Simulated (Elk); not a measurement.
# FePt3 (Isoferroplatinum): a ladder in the k mesh, part 2 of 2

One start of FePt3 (Isoferroplatinum) is run at each rung of the k mesh.

Elk 11.2.3 (patched build); PBE; all-electron APW+lo, Dirac cores, scalar-relativistic bands.

So far, largest spin moment in the muffin-tin sphere (μB): step 2 (rung 1 (mesh 2×2×2), start ferro +) 2.86; step 3 (k-mesh 4×4×4) 3.33.

### Step 4. Rung 3 (mesh 4×4×4), start ferro +

Input file elk.in:

```
tasks
  0

xctype
  20

rgkmax
  7.0

nempty
  12

swidth
  0.002

reducebf
  0.5

epsengy
  1e-05

maxscl
  100

lmaxi
  2

spinpol
  .true.

sppath
  './'

avec
  7.30190174555 0.00000000000 0.00000000000
  0.00000000000 7.30190174555 0.00000000000
  0.00000000000 0.00000000000 7.30190174555

atoms
  2
  'Fe.in'
  1
  0.0000000000 0.0000000000 0.0000000000   0.000000 0.000000 -0.140000
  'Pt.in'
  3
  0.0000000000 0.5000000000 0.5000000000   0.000000 0.000000 0.000000
  0.5000000000 0.0000000000 0.5000000000   0.000000 0.000000 0.000000
  0.5000000000 0.5000000000 0.0000000000   0.000000 0.000000 0.000000

ngridk
  4 4 4
```

Started as:

```console
$ OMP_NUM_THREADS=4 elk
```

Numbers of over 12 decimals in the logs are rounded to 6 here.

What it wrote:

```text
Warning(gndstate): core states of species 2 leak from the muffin-tin :   0.5647997933E-03

--- INFO.OUT ---
┌─────────────────────────┐
│ Elk code version 11.2.3 │
└─────────────────────────┘

All units are atomic (Hartree, Bohr, etc.)

┌─────────────────────────────────────────────────┐
│ Ground-state run starting from atomic densities │
└─────────────────────────────────────────────────┘

Lattice vectors :
   7.301901746       0.000000000       0.000000000
   0.000000000       7.301901746       0.000000000
[...]
error                       :   0.3522970471E-02

Moments :
 interstitial                :  -0.1215680355E-01
 muffin-tins
  species : 1 (Fe)
   atom 1                    :    3.334649146
  species : 2 (Pt)
   atom 1                    :   0.3575165317
   atom 2                    :   0.3575165317
   atom 3                    :   0.3575165317
 total in muffin-tins        :    4.407198741
 total moment                :    4.395041937

┌──────────────────────────────┐
│ Self-consistent loop stopped │
└──────────────────────────────┘

Warning : core states of species 2 leak from the muffin-tin :   0.5647997933E-03

Wrote STATE.OUT

[key lines of the parts left out:]
total energy                :     -56612.958153766
```

The job ended after 1.8 min (4 threads of Arm Neoverse V2, shared host; peak memory 0.58 GiB; 6.1 min of CPU time).

Numbers from this step:

```yaml
magnetization: 4.395 μB
final_state: ferromagnetic
largest_moment: 3.335 μB
```

The largest moment is that of rung 2, at 1.0 times its CPU time.

### Step 5. Rung 4 (mesh 6×6×6), start ferro +

Changes to elk.in since step 4:

```diff
@@ -50,2 +50,2 @@
 ngridk
-  4 4 4
+  6 6 6
```

Started as:

```console
$ OMP_NUM_THREADS=4 elk
```

What it wrote:

```text
Warning(gndstate): core states of species 2 leak from the muffin-tin :   0.5655110236E-03

--- INFO.OUT ---
┌─────────────────────────┐
│ Elk code version 11.2.3 │
└─────────────────────────┘

All units are atomic (Hartree, Bohr, etc.)

┌─────────────────────────────────────────────────┐
│ Ground-state run starting from atomic densities │
└─────────────────────────────────────────────────┘

Lattice vectors :
   7.301901746       0.000000000       0.000000000
   0.000000000       7.301901746       0.000000000
[...]
error                       :   0.3540263564E-02

Moments :
 interstitial                :  -0.1757344885E-01
 muffin-tins
  species : 1 (Fe)
   atom 1                    :    3.305480482
  species : 2 (Pt)
   atom 1                    :   0.4095325766
   atom 2                    :   0.4095325766
   atom 3                    :   0.4095325766
 total in muffin-tins        :    4.534078211
 total moment                :    4.516504762

┌──────────────────────────────┐
│ Self-consistent loop stopped │
└──────────────────────────────┘

Warning : core states of species 2 leak from the muffin-tin :   0.5655110236E-03

Wrote STATE.OUT

[key lines of the parts left out:]
total energy                :     -56612.953977528
```

The job ended after 2.6 min (4 threads; peak memory 0.59 GiB; 10 min of CPU time).

Read from the output:

```
magnetization  : 4.517 μB
final state    : ferromagnetic
largest moment : 3.305 μB
```

The largest moment moves by -0.03 μB from rung 3, at 1.7 times its CPU time.

### Step 6. Rung 5 (mesh 8×8×8), start ferro +

Changes to elk.in since step 5:

```diff
@@ -50,2 +50,2 @@
 ngridk
-  6 6 6
+  8 8 8
```

Started as:

```console
$ OMP_NUM_THREADS=4 elk
```

What it wrote:

```text
Warning(gndstate): core states of species 2 leak from the muffin-tin :   0.5654016549E-03

--- INFO.OUT ---
┌─────────────────────────┐
│ Elk code version 11.2.3 │
└─────────────────────────┘

All units are atomic (Hartree, Bohr, etc.)

┌─────────────────────────────────────────────────┐
│ Ground-state run starting from atomic densities │
└─────────────────────────────────────────────────┘

Lattice vectors :
   7.301901746       0.000000000       0.000000000
   0.000000000       7.301901746       0.000000000
[...]
error                       :   0.3542631077E-02

Moments :
 interstitial                :  -0.2969010536E-01
 muffin-tins
  species : 1 (Fe)
   atom 1                    :    3.243724524
  species : 2 (Pt)
   atom 1                    :   0.3289674263
   atom 2                    :   0.3289674263
   atom 3                    :   0.3289674263
 total in muffin-tins        :    4.230626803
 total moment                :    4.200936698

┌──────────────────────────────┐
│ Self-consistent loop stopped │
└──────────────────────────────┘

Warning : core states of species 2 leak from the muffin-tin :   0.5654016549E-03

Wrote STATE.OUT

[key lines of the parts left out:]
total energy                :     -56612.954615817
```

The job ended after 5.4 min (4 threads; peak memory 0.61 GiB; 21 min of CPU time).

Numbers from this step:

| Quantity | Value |
| --- | --- |
| magnetization | 4.201 μB |
| final state | ferromagnetic |
| largest moment | 3.244 μB |

The largest moment moves by -0.06 μB from rung 4, at 2.0 times its CPU time.

### Step 7. An attempt with other settings

A slip in the input shows what the program catches and what it lets pass.

Input file elk.in:

```
tasks
  0
xctype
  20

rgkmax
  7.0

nempty
  12

swidth
  0.002

reducebf
  0.5

epsengy
  1e-05

maxscl
  100

lmaxi
  2

spinpol
  .true.

sppath
  './'

avec
  7.30190174555 0.00000000000 0.00000000000
  0.00000000000 7.30190174555 0.00000000000
  0.00000000000 0.00000000000 7.30190174555

atoms
  2
  'Fe.in'
  1
  0.0000000000 0.0000000000 0.0000000000   0.000000 0.000000 -0.140000
  'Pt.in'
  3
  0.0000000000 0.5000000000 0.5000000000   0.000000 0.000000 0.000000
  0.5000000000 0.0000000000 0.5000000000   0.000000 0.000000 0.000000
  0.5000000000 0.5000000000 0.0000000000   0.000000 0.000000 0.000000

ngridk
  8 8 8
```

Started as:

```console
$ OMP_NUM_THREADS=4 elk
```

What it wrote:

```text
┌─────────────────────────────────┐
│ Elk code version 11.2.3 started │
└─────────────────────────────────┘

Error(readinput): error reading tasks
(blank line required after tasks block)
```

Elapsed: 0.01 s, on 4 threads; peak memory 0.05 GiB.

The input was rejected at the start.

The program's message: “Error(readinput): error reading tasks”

The fault put into the input: no blank line after the tasks.

The list of tasks ends at a blank line; without it the next block is read as a task.

### Step 8. Side by side

Ladder, by row:

```
rung   mesh  state from the first start  moment, first (μB)  CPU time (s)
   1  2x2x2               ferromagnetic               2.858         150.4
   2  4x4x4               ferromagnetic               3.335         360.1
   3  4x4x4               ferromagnetic               3.335         366.7
   4  6x6x6               ferromagnetic               3.305         611.8
   5  8x8x8               ferromagnetic               3.244          1251
```

### Step 9. Summary of results

* range of the moment in the table, first start: 2.86 to 3.33 μB
* range of CPU time: 2.5 min to 21 min

In words: Only the last rung can serve as the reference, and the rung before it is still 0.062 μB away, so convergence is not shown. Rungs 2 and 3 have the same input, so their agreement tests nothing. Only the parallel start was run, so no other order was compared.

[Logs and program files are shortened in this print: banners, set-up blocks, solver, clock and traceback lines can be left out without a mark of their own.]

[Logs are printed without paths, hosts, clocks, repeated set-up lines and the standing remarks that a program may print on its own settings, such as how far it seeks lower states.]

[Hosts, paths, dates, database ids (printed as entryN), source tags and the programs' standing remarks are cut or masked in the printed files.]

[Where a cell is said to come from a database of computed structures, the database is the Materials Project.]
